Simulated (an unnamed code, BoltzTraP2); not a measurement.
# Band extrema and thermoelectric coefficients of TlBr

Aim: where do the bands of TlBr have their extrema, how heavy are electrons and holes, and what Seebeck coefficient follows?

Method: DFT LDA, scalar-relativistic, plane waves, PAW, in the unnamed code.

## (1) Set-up

It takes space group Fm-3m (No. 225, cubic). Conventional cell: a = 6.684 Å, b = 6.684 Å, c = 6.684 Å, α = 90.00°, β = 90.00°, γ = 90.00°. Tl has 6 Br at 3.34 Å nearest. Br has 6 Tl at 3.34 Å nearest. Farther neighbours and most contacts between anions are not listed.

## (2) A first look on a coarse mesh

A coarse mesh with broad smearing shows cheaply whether there is a gap and how far the cell is from rest. The later settings follow from it.

Contents of input.yaml:

```yaml
crystal:
  lattice:
    - [0.0, 3.342042, 3.342042]
    - [3.342042, 0.0, 3.342042]
    - [3.342042, 3.342042, 0.0]
  atoms:
    - { symbol: Tl, position: [0.0, 0.0, 0.0] }
    - { symbol: Br, position: [0.5, 0.5, 0.5] }
kpoints:
  mp_grid: { grid: [6, 6, 6] }
hamiltonian:
  xc: lda
scf:
  occupations: { method: gaussian, width: 0.1 }
output:
  forces: true
  stress: true
  eigenvalues: true
```

Run with:

```bash
$ dft run input.yaml --threads 2 --pin off --max-ram 5120MiB --backend cpu --events-out ev --progress --plain --runs-dir out
```

Numbers of over 12 decimals in the logs are rounded to 6 here.

The log of the run:

```text
Engine: dft, x86_64-unknown-linux-gnu
Pseudopotentials: kind: paw
Pseudopotential: Tl, paw, valence charge 13, recommended cutoff 420 eV (normal), Tl.paw
Pseudopotential: Br, paw, valence charge 7, recommended cutoff 420 eV (normal), Br.paw
Functional definition: SPW92
  exchange = slater_x
  correlation = pw_c
Crystal: 2 atoms, lattice volume = 74.656 Å³
Basis set: ecut = 420 eV, 1459 PW (Γ)
Bands: 14, of which v1, the nominal top of the filled ones, is band 10 counted from 1 (9 counted from 0)
Symmetry: 48 space group operations
Space group: Fm-3m (ITA 225), of the structure as read, at distance tolerance 4.2e-5 Å
k-points: 16 of 216
Non-local potential: Tl, projectors of the file, l = 0: 2, l = 1: 2, l = 2: 2, l = 3: 1
Non-local potential: Br, projectors of the file, l = 0: 2, l = 1: 2, l = 2: 2
PAW form: soft (Blöchl's): semilocal exchange-correlation on the pseudo side does not see the compensation charge
PAW frozen core: Tl, regenerated for the run's functional, and the local potential with it (the file was generated under x = pbe(κ = 0.804, μ = 0.219515), c = pbe(β = 0.066725))
PAW frozen core: Br, regenerated for the run's functional, and the local potential with it (the file was generated under x = pbe(κ = 0.804, μ = 0.219515), c = pbe(β = 0.066725))
PAW one-centre angular grid: Tl, 590 points (default); XC on 64 Gauss nodes
PAW one-centre angular grid: Br, 110 points (default); XC on 64 Gauss nodes
Initial density: superposition of atomic densities (neutral atoms: chi_scale 0, normalization atom), corrected by the library's trained network
Initial wavefunctions: pseudopotential atomic-orbital guess
Functional: x = slater, c = lda
SCF iter   1: F=—  HF=-13841.825102 eV  |F-HF|=—  |Δ(HF+E_count)|=         —  Δρ=4.03e-3  dr2=1.19e-2  ethr=1.77e-3  ⟨swp⟩=6.1  Hψ=1237  notcnv=0
preconditioner: auto → none  [insulator: Δε(μ)=1.905 eV  Ē_g=12.428 eV  σ=0.100 eV  W_gap=1.00  n_scr=14 (ndim 8)  ℏωp=19.2 eV  f_vac=0.061  D(μ)=0.00/eV (n_scr^D=0)  ε∞_Penn≈3.4]
SCF iter   2: F=—  HF=-13841.819305 eV  |F-HF|=—  |Δ(HF+E_count)|=   5.80e-3  Δρ=1.53e-3  dr2=1.15e-3  ethr=5.93e-5  ⟨swp⟩=2.2  Hψ=501  notcnv=0
SCF iter   3: F=—  HF=-13841.818990 eV  |F-HF|=—  |Δ(HF+E_count)|=   3.14e-4  Δρ=3.77e-4  dr2=8.01e-5  ethr=5.73e-6  ⟨swp⟩=1.7  Hψ=277  notcnv=0
SCF iter   4: F=—  HF=-13841.818981 eV  |F-HF|=—  |Δ(HF+E_count)|=   9.56e-6  Δρ=3.89e-5  dr2=1.45e-6  ethr=4.00e-7  ⟨swp⟩=2.2  Hψ=339  notcnv=0
SCF iter   5: F=—  HF=-13841.818981 eV  |F-HF|=—  |Δ(HF+E_count)|=   2.56e-7  Δρ=1.77e-5  dr2=1.65e-7  ethr=7.23e-9  ⟨swp⟩=2.2  Hψ=329  notcnv=0
SCF iter   6: F=-13841.818981 eV  HF=-13841.818981 eV  |F-HF|=9.02e-9  |Δ(HF+E_count)|=   2.33e-8  Δρ=4.33e-6  dr2=1.24e-8  ethr=5.00e-10  ⟨swp⟩=6.3  Hψ=1145  notcnv=0
SCF 1 converged in 6 iterations: F = -13841.818981 eV  dr2 = 1.24e-8
  greatest PAW one-centre occupation: 0.967 electrons in one spin orbital (limit 2), on the Tl atom at site 0 (counted from 0), in its partial waves of l = 2
SCF converged after 6 iterations
Free energy (F): -13841.818981 eV
Harris-Foulkes:  -13841.818981 eV  (|F-HF|=9.02e-9)
Internal energy: -13841.818981 eV  (E = F + TS)
E sigma→0 (E₀):  -13841.818981 eV
Fermi energy:    4.275240 eV
--- Per-component energies (eV) ---
  E_band       = -79.427624
  E_kinetic    = 463.860885
  E_local      = -1379.641035  (includes V_loc(G=0)·N_el)
  E_nonlocal   = 393.699597
  E_hartree    = 486.523482
  E_xc         = -489.348663
  E_vxc        = -246.678335  (∫ρ·V_xc dr)
  E_paw        = -12026.723178  (= ΣΔE_a)
  E_vpaw       = -283.718878  (= ΣTr[D̂ρ^β])
  E_aug_tail   = 0.000034  (compensation charges beyond the density's cutoff)
  E_ewald      = -1290.255053
  E_core_change = 0.064950  (= ΣΔE_core)
  E_smearing   = -0.000000  (= −TS)
  E_closure    = 0.000000  (closes the sum)
  Σ components = -13841.818981   (vs F -13841.818981, Δ=0.00e0)
--- Forces (eV/Å), atoms counted from 1 ---
  atom   1  Tl    -0.00000000     0.00000000    -0.00000000
  atom   2  Br     0.00000000    -0.00000000    -0.00000000
  max |Σ_I F_I| component: 3.58e-30 eV/Å
--- Stress (GPa, compression-positive) ---
       -2.345576      -0.000000       0.000000
        0.000000      -2.345576      -0.000000
        0.000000       0.000000      -2.345576
  P = ⅓ Tr σ = -2.3456 GPa (-23.456 kbar)
--- Band table (eV; the first three rows and the last of 16) ---
  k-point 0: bands = [... 6 lower, -1.0195, 1.7270, 1.7270, 1.7270, 9.3408, 9.3408, 9.3408, 11.3017]
  k-point 1: bands = [... 6 lower, -1.2958, 1.7634, 1.7634, 2.1066, 7.7676, 8.6234, 8.6234, 10.9972]
  k-point 2: bands = [... 6 lower, -1.7311, 1.8436, 1.8436, 2.8400, 6.0392, 7.6813, 7.6813, 11.2736]
  k-point 15: bands = [... 6 lower, -1.0751, 0.5225, 0.9518, 2.1418, 7.5190, 8.2366, 8.2470, 10.8413]
```

The job ended after 0.5 s (2 threads of Intel Xeon Platinum 8488C (Sapphire Rapids), shared host; peak memory 0.36 GiB).

Numbers from this step:

* free energy: -13841.8190 eV
* pressure: -2.346 GPa
* energy per atom: -6920.9095 eV
* volume per atom: 37.33 Å³
* VBM k: 0, 0, -0.5
* CBM k: 0, 0, -0.5
* gap on the ground-state mesh: 1.952 eV
* direct gap on the ground-state mesh: 1.952 eV

The cell starts stretched (-2.3 GPa), and the mesh shows a gap of 1.95 eV.

## (3) Relaxing the structure

Band edges move by tens of meV for each per cent of volume, so cell and ions are relaxed before anything is read from the bands.

input.yaml, the sections that differ from step 2:

```yaml
kpoints:
  mp_grid: { grid: [8, 8, 8] }
scf:
  occupations: { method: gaussian, width: 0.02 }
output:
  forces: true
  stress: true
  eigenvalues: true
  write_density: true
  write_potential: true
  elf: true
  volumetric_format: npy
relax:
  adjacent_minimum: "off"
  f_tol: 0.005
  max_steps: 80
  cell: { stress_tol: 0.05 }
# crystal, hamiltonian: as in step 2
```

The log of the run:

```text
[...]
Crystal: 2 atoms, lattice volume = 74.656 Å³
Basis set: ecut = 420 eV, 1459 PW (Γ)
Bands: 14, of which v1, the nominal top of the filled ones, is band 10 counted from 1 (9 counted from 0)
Symmetry: 48 space group operations
[...]
k-points: 29 of 512
[...]
SCF iter   1: F=—  HF=-13841.825072 eV  |F-HF|=—  |Δ(HF+E_count)|=         —  Δρ=3.99e-3  dr2=1.11e-2  ethr=1.77e-3  ⟨swp⟩=6.8  Hψ=2314  notcnv=0
[...]
SCF iter   6: F=-13841.819086 eV  HF=-13841.819086 eV  |F-HF|=1.54e-8  |Δ(HF+E_count)|=   2.58e-8  Δρ=3.99e-6  dr2=1.93e-8  ethr=5.00e-10  ⟨swp⟩=9.7  Hψ=2971  notcnv=0
SCF 1 converged in 6 iterations: F = -13841.819086 eV  dr2 = 1.93e-8
[...]
relax step   1: F+E_penalty+E_count = -13841.81908644 eV  Δ(F+E_penalty+E_count) = +0.000e0 eV  max|allowed force component| = 7.494e-30 eV/Å  Δτ_max = 0.0000 Å  P = -2.348 GPa  Ω = 74.656 Å³  (6 SCF iters, dr2 threshold 1.00e-7 eV, accepted)
Crystal: 2 atoms, lattice volume = 69.367 Å³
Basis set: ecut = 420 eV, 1363 PW (Γ)
[...]
iter 1 solved again at ethr=4.45e-5 eV; its pass at ethr=3.10e-3 eV (dr2=8.91e-3 eV) is discarded
[...]
SCF iter   5: F=-13841.878488 eV  HF=-13841.878488 eV  |F-HF|=8.40e-9  |Δ(HF+E_count)|=   6.23e-7  Δρ=5.89e-6  dr2=2.64e-8  ethr=1.00e-9  ⟨swp⟩=8.6  Hψ=3391  notcnv=0
SCF 2 converged in 5 iterations: F = -13841.878488 eV  dr2 = 2.64e-8
relax step   2: F+E_penalty+E_count = -13841.87848774 eV  Δ(F+E_penalty+E_count) = -5.940e-2 eV  max|allowed force component| = 5.259e-30 eV/Å  Δτ_max = 0.0000 Å  P = -1.101 GPa  Ω = 69.367 Å³  energy of the carried Pulay correction = +7.729e-4 eV  (5 SCF iters, dr2 threshold 2.00e-7 eV, accepted)
Crystal: 2 atoms, lattice volume = 65.287 Å³
Basis set: ecut = 420 eV, 1243 PW (Γ)
[...]
SCF iter   5: F=-13841.889522 eV  HF=-13841.889522 eV  |F-HF|=4.25e-8  |Δ(HF+E_count)|=   1.02e-6  Δρ=1.32e-5  dr2=1.00e-7  ethr=1.00e-9  ⟨swp⟩=7.6  Hψ=2959  notcnv=0
SCF 3 converged in 5 iterations: F = -13841.889522 eV  dr2 = 1.00e-7
relax step   3: F+E_penalty+E_count = -13841.88952195 eV  Δ(F+E_penalty+E_count) = -1.103e-2 eV  max|allowed force component| = 3.602e-29 eV/Å  Δτ_max = 0.0000 Å  P = +0.376 GPa  Ω = 65.287 Å³  energy of the carried Pulay correction = +1.423e-3 eV  (5 SCF iters, dr2 threshold 2.00e-7 eV, accepted)
[...]
relax step   4: F+E_penalty+E_count = -13841.89039771 eV  Δ(F+E_penalty+E_count) = -8.758e-4 eV  max|allowed force component| = 4.947e-30 eV/Å  Δτ_max = 0.0000 Å  P = -0.035 GPa  Ω = 66.279 Å³  energy of the carried Pulay correction = +1.260e-3 eV  (5 SCF iters, dr2 threshold 2.00e-7 eV, accepted)
[...]
SCF iter   6: F=-13841.889171 eV  HF=-13841.889171 eV  |F-HF|=7.28e-12  |Δ(HF+E_count)|=    0.00e0  Δρ=9.24e-8  dr2=1.44e-12  ethr=1.00e-12  ⟨swp⟩=6.0  Hψ=1800  notcnv=0
SCF 5 converged in 6 iterations: F = -13841.889171 eV  dr2 = 1.44e-12
relax step   5: F+E_penalty+E_count = -13841.88917149 eV  Δ(F+E_penalty+E_count) = +1.226e-3 eV  max|allowed force component| = 4.914e-30 eV/Å  Δτ_max = 0.0000 Å  P = -0.039 GPa  Ω = 66.279 Å³  stress off target by 3.92e-2 GPa  SCF on the basis re-selected at this cell (its energy is not comparable with the rows above)  (6 SCF iters)
basis re-selected at this cell: Δ(F+E_penalty+E_count) = +1.226e-3 eV, ΔP = -0.004 GPa vs the last step (what re-selecting the basis moved, of the pressure what is left beyond the Pulay correction that the steps carried, after the strain that the cell walked since its last selection, with what the two solves' SCF thresholds leave and, on support functions, any second-order correction that the steps lacked; it is no m [...]
SCF converged after 6 iterations
Free energy (F): -13841.889171 eV
[...]
Internal energy: -13841.889171 eV  (E = F + TS)
E sigma→0 (E₀):  -13841.889171 eV
Fermi energy:    5.627076 eV
[...]
--- Stress (GPa, compression-positive) ---
       -0.039159       0.000000       0.000000
        0.000000      -0.039159       0.000000
        0.000000       0.000000      -0.039159
  P = ⅓ Tr σ = -0.0392 GPa (-0.392 kbar)
--- Band table (eV; the first three rows and the last of 29) ---
  k-point 0: bands = [... 6 lower, 0.2565, 2.6792, 2.6792, 2.6792, 11.0645, 11.0645, 11.0645, 12.5913]
  k-point 1: bands = [... 6 lower, -0.0292, 2.7107, 2.7107, 3.0284, 9.8291, 10.4675, 10.4675, 12.4160]
  k-point 2: bands = [... 6 lower, -0.5493, 2.7918, 2.7918, 3.7395, 8.2158, 9.5251, 9.5251, 12.4096]
  k-point 28: bands = [... 6 lower, -0.1403, 1.4703, 1.4703, 3.7736, 8.3766, 9.7090, 9.7090, 13.6426]
--- Relaxed structure (4 steps of the walk, 4 accepted, 1 SCFs on fresh bases) ---
  F+E_penalty+E_count = -13841.88917149 eV   max|allowed force component| = 4.914e-30 eV/Å   (the final SCF, on the basis selected at the relaxed cell)
  cell:  # Å, volume = 66.2792 Å³
    - [0, 3.212051, 3.212051]
    - [3.212051, 0, 3.212051]
    - [3.212051, 3.212051, 0]
  atoms:
    - { symbol: Tl, position: [0, 0, 0] }
    - { symbol: Br, position: [0.5, 0.5, 0.5] }
```

The job ended after 3.6 s (2 threads; peak memory 0.4 GiB; 6.7 s of CPU time).

The steps of the relaxation:

```
step  energy less that of the first step (eV)  largest force component (eV/Å)  pressure (GPa)  volume (Å³)
   1                                   0.0000                          0.0000           -2.35        74.66
   2                                  -0.0594                          0.0000           -1.10        69.37
   3                                  -0.0704                          0.0000            0.38        65.29
   4                                  -0.0713                          0.0000           -0.03        66.28
  5*                                  -0.0701                          0.0000           -0.04        66.28
```

Relaxation steps marked * repeat the geometry before them on a plane-wave basis chosen anew for their cell, so energy and pressure can jump there.

Forces are held to the 48 operations that the run works with; a distortion that breaks them can't arise in this run.

```
conventional cell, symmetrised  before  after   change
                         a (Å)   6.684  6.424   -3.9 %
                         b (Å)   6.684  6.424   -3.9 %
                         c (Å)   6.684  6.424   -3.9 %
              volume (Å³/atom)   37.33  33.14  -11.2 %
```

The relaxed structure:

```
Tl Br
1.0
     0.00000    3.21205    3.21205
     3.21205    0.00000    3.21205
     3.21205    3.21205    0.00000
Tl Br
1 1
Direct
  0.00000 0.00000 0.00000
  0.50000 0.50000 0.50000
```

This step gave:

| Quantity | Value |
| --- | --- |
| free energy | -13841.8892 eV |
| pressure | -0.03916 GPa |
| energy per atom | -6920.9446 eV |
| volume per atom | 33.14 Å³ |
| gap on the ground-state mesh | 1.495 eV |
| direct gap on the ground-state mesh | 1.495 eV |

ELF in the ac plane of the conventional cell at fractional y = 0.000, with atoms of Tl and Br within 0.2 Å of it. It is the smooth field of the valence electrons, not physical close to the nuclei.

Ten even steps from '_' (0.03) to '@' (0.85), each cell a mean:
```
__..==--..++@@%%::__++@@##::::==--__
--====::..==%%@@%%##@@@@**::..--==--
====--..__::**%%@@@@@@##==....::--==
::::..______::==++++==--..____....::
::::..________..........______..::::
%%##++::____..::------::..__..==**##
@@@@@@++....--==========::..--##@@@@
==##@@##::::====....--==--..==@@@@++
__==@@%%::::==--____..==--..++@@##__
__++@@##::::==--____..==--..++@@%%::
##@@@@**::..--==----====::..==%%@@%%
@@@@##==....::--======--..__::**%%@@
++==--..____....::::::..______::==++
......______..::::::::..________....
----::..__..==**##%%##++::____..::--
======::..--##@@@@@@@@@@++....--====
..--==--..==@@@@++==##@@##::::====..
__..==--..++@@##____==@@%%::::==--__
```
Columns run along a (6.4 Å), rows up along c (6.4 Å), edges of the conventional cell, whose origin can differ from the input's. Atoms in or near the plane, at fractional coordinates: Tl at (0.00, 0.00), Tl at (0.50, 0.50), Br at (0.50, 0.00), Br at (0.00, 0.50).

Valence density in the ac plane of the conventional cell at fractional y = 0.000, with atoms of Tl and Br within 0.2 Å of it. It is the smooth field of the valence electrons, not physical close to the nuclei.

Ten steps, logarithmic in the rise over the least value, from '0' (0.0 e/Å³) to '9' (7.8 e/Å³), each cell a mean:
```
986312455455322479
764211355554211357
542101234442100234
221000112221000012
211000011211000012
332100123331000123
543211246653111245
554312468875312455
255322579986322454
455322479986312455
554211357764211355
442100234542101234
221000012221000112
211000012211000011
331000123332100123
653111245543211246
875312455554312468
986322454255322579
```
Columns run along a (6.4 Å), rows up along c (6.4 Å), edges of the conventional cell, whose origin can differ from the input's. Atoms in or near the plane, at fractional coordinates: Tl at (0.00, 0.00), Tl at (0.50, 0.50), Br at (0.50, 0.00), Br at (0.00, 0.50).

Electrostatic potential energy in the ac plane of the conventional cell at fractional y = 0.000, with atoms of Tl and Br within 0.2 Å of it. With pseudopotentials it is smooth inside the atoms' cores, unlike the true potential.

Values in eV, 10 rows by 16 columns, each cell a mean:
```
-39 -34  -9   5   8   4 -22 -54 -58 -39  -2   7   7  -1 -25 -38
 -8  -2   5   8   9   8   6   0  -2   3   8   9   9   7   2  -6
  7   8   9   9   9   9   8   6   6   7   8   9   9   9   8   7
-15  -4   6   9   8   5  -4 -16 -19  -9   2   7   9   8   2 -11
-64 -49  -6   7   7  -2 -30 -40 -39 -38 -13   5   8   3 -30 -62
-58 -39  -2   7   7  -1 -25 -38 -39 -34  -9   5   8   4 -22 -54
 -2   3   8   9   9   7   2  -6  -8  -2   5   8   9   8   6   0
  6   7   8   9   9   9   8   7   7   8   9   9   9   9   8   6
-19  -9   2   7   9   8   2 -11 -15  -4   6   9   8   5  -4 -16
-39 -38 -13   5   8   3 -30 -62 -64 -49  -6   7   7  -2 -30 -40
```
Columns run along a (6.4 Å; values clipped at the 3rd and 97th percentile), rows up along c (6.4 Å), edges of the conventional cell, whose origin can differ from the input's. Atoms in or near the plane, at fractional coordinates: Tl at (0.00, 0.00), Tl at (0.50, 0.50), Br at (0.50, 0.00), Br at (0.00, 0.50).

## (4) Relaxing the structure

This relaxation starts from the cell in which the run before ended, with a plane-wave basis chosen for that cell.

input.yaml, the sections that differ from step 3:

```yaml
crystal:
  lattice:
    - [0.0, 3.2120505949, 3.2120505949]
    - [3.2120505949, 0.0, 3.2120505949]
    - [3.2120505949, 3.2120505949, 0.0]
  atoms:
    - { symbol: Tl, position: [0.0, 0.0, 0.0] }
    - { symbol: Br, position: [0.5, 0.5, 0.5] }
output:
  forces: true
  stress: true
  eigenvalues: true
# kpoints, hamiltonian, scf, relax: as in step 3
```

The log of the run:

```text
[...]
Crystal: 2 atoms, lattice volume = 66.279 Å³
Basis set: ecut = 420 eV, 1291 PW (Γ)
Bands: 14, of which v1, the nominal top of the filled ones, is band 10 counted from 1 (9 counted from 0)
Symmetry: 48 space group operations
[...]
k-points: 29 of 512
[...]
k-point 28: bands = [... 6 lower, -0.1403, 1.4703, 1.4703, 3.7736, 8.3766, 9.7090, 9.7090, 13.6426]
--- Relaxed structure (1 steps of the walk, 1 accepted, 1 SCFs on fresh bases) ---
[...]
cell:  # Å, volume = 66.2792 Å³
    - [0.0, 3.2120505949, 3.2120505949]
    - [3.2120505949, 0.0, 3.2120505949]
    - [3.2120505949, 3.2120505949, 0.0]
  atoms:
    - { symbol: Tl, position: [0.0, 0.0, 0.0] }
    - { symbol: Br, position: [0.5, 0.5, 0.5] }
[key lines of the parts left out:]
SCF converged after 4 iterations
Free energy (F): -13841.889171 eV
Fermi energy:    5.627077 eV
P = ⅓ Tr σ = -0.0392 GPa (-0.392 kbar)
```

Wall time 1.3 s (2 threads); peak memory 0.4 GiB.

Little changed from the start: no atom moved by 0.005 Å and no cell edge by 0.1 %.

## (5) Tighter thresholds

The runs that follow take small differences, which need a base closer to rest than an ordinary relaxation gives.

input.yaml, the sections that differ from step 4:

```yaml
scf:
  occupations: { method: fixed }
relax:
  adjacent_minimum: "off"
  f_tol: 0.001
  max_steps: 60
  cell: { stress_tol: 0.01 }
# crystal, kpoints, hamiltonian, output: as in step 4
```

The log of the run:

```text
[...]
Crystal: 2 atoms, lattice volume = 66.279 Å³
Basis set: ecut = 420 eV, 1291 PW (Γ)
Bands: 14, of which v1, the nominal top of the filled ones, is band 10 counted from 1 (9 counted from 0)
Symmetry: 48 space group operations
[...]
k-points: 29 of 512
[...]
k-point 28: bands = [... 6 lower, -0.1299, 1.4780, 1.4780, 3.7873, 8.3906, 9.7247, 9.7247, 13.6589]
--- Relaxed structure (2 steps of the walk, 2 accepted, 1 SCFs on fresh bases) ---
[...]
cell:  # Å, volume = 66.2020 Å³
    - [0, 3.210804, 3.210804]
    - [3.210804, 0, 3.210804]
    - [3.210804, 3.210804, 0]
  atoms:
    - { symbol: Tl, position: [0, 0, 0] }
    - { symbol: Br, position: [0.500000, 0.500000, 0.500000] }
[key lines of the parts left out:]
SCF converged after 5 iterations
Free energy (F): -13841.889181 eV
Fermi energy:    4.896360 eV
P = ⅓ Tr σ = -0.0086 GPa (-0.086 kbar)
```

Elapsed: 1.8 s, on 2 threads; peak memory 0.38 GiB.

Little changed from the start: no atom moved by 0.005 Å and no cell edge by 0.1 %.

This step gave:

```
pressure                            : -0.008592 GPa
volume per atom                     : 33.10 Å³
gap on the ground-state mesh        : 1.490 eV
direct gap on the ground-state mesh : 1.490 eV
```

(Part 1 of 3 ends here.)

[Launcher and loader lines and one remark on files are left out of these logs.]

[Logs are printed without paths, hosts, clocks, repeated set-up lines and the standing remarks that a program may print on its own settings, such as how far it seeks lower states.]

[Hosts, paths, dates, database ids (printed as entryN), source tags and the programs' standing remarks are cut or masked in the printed files.]
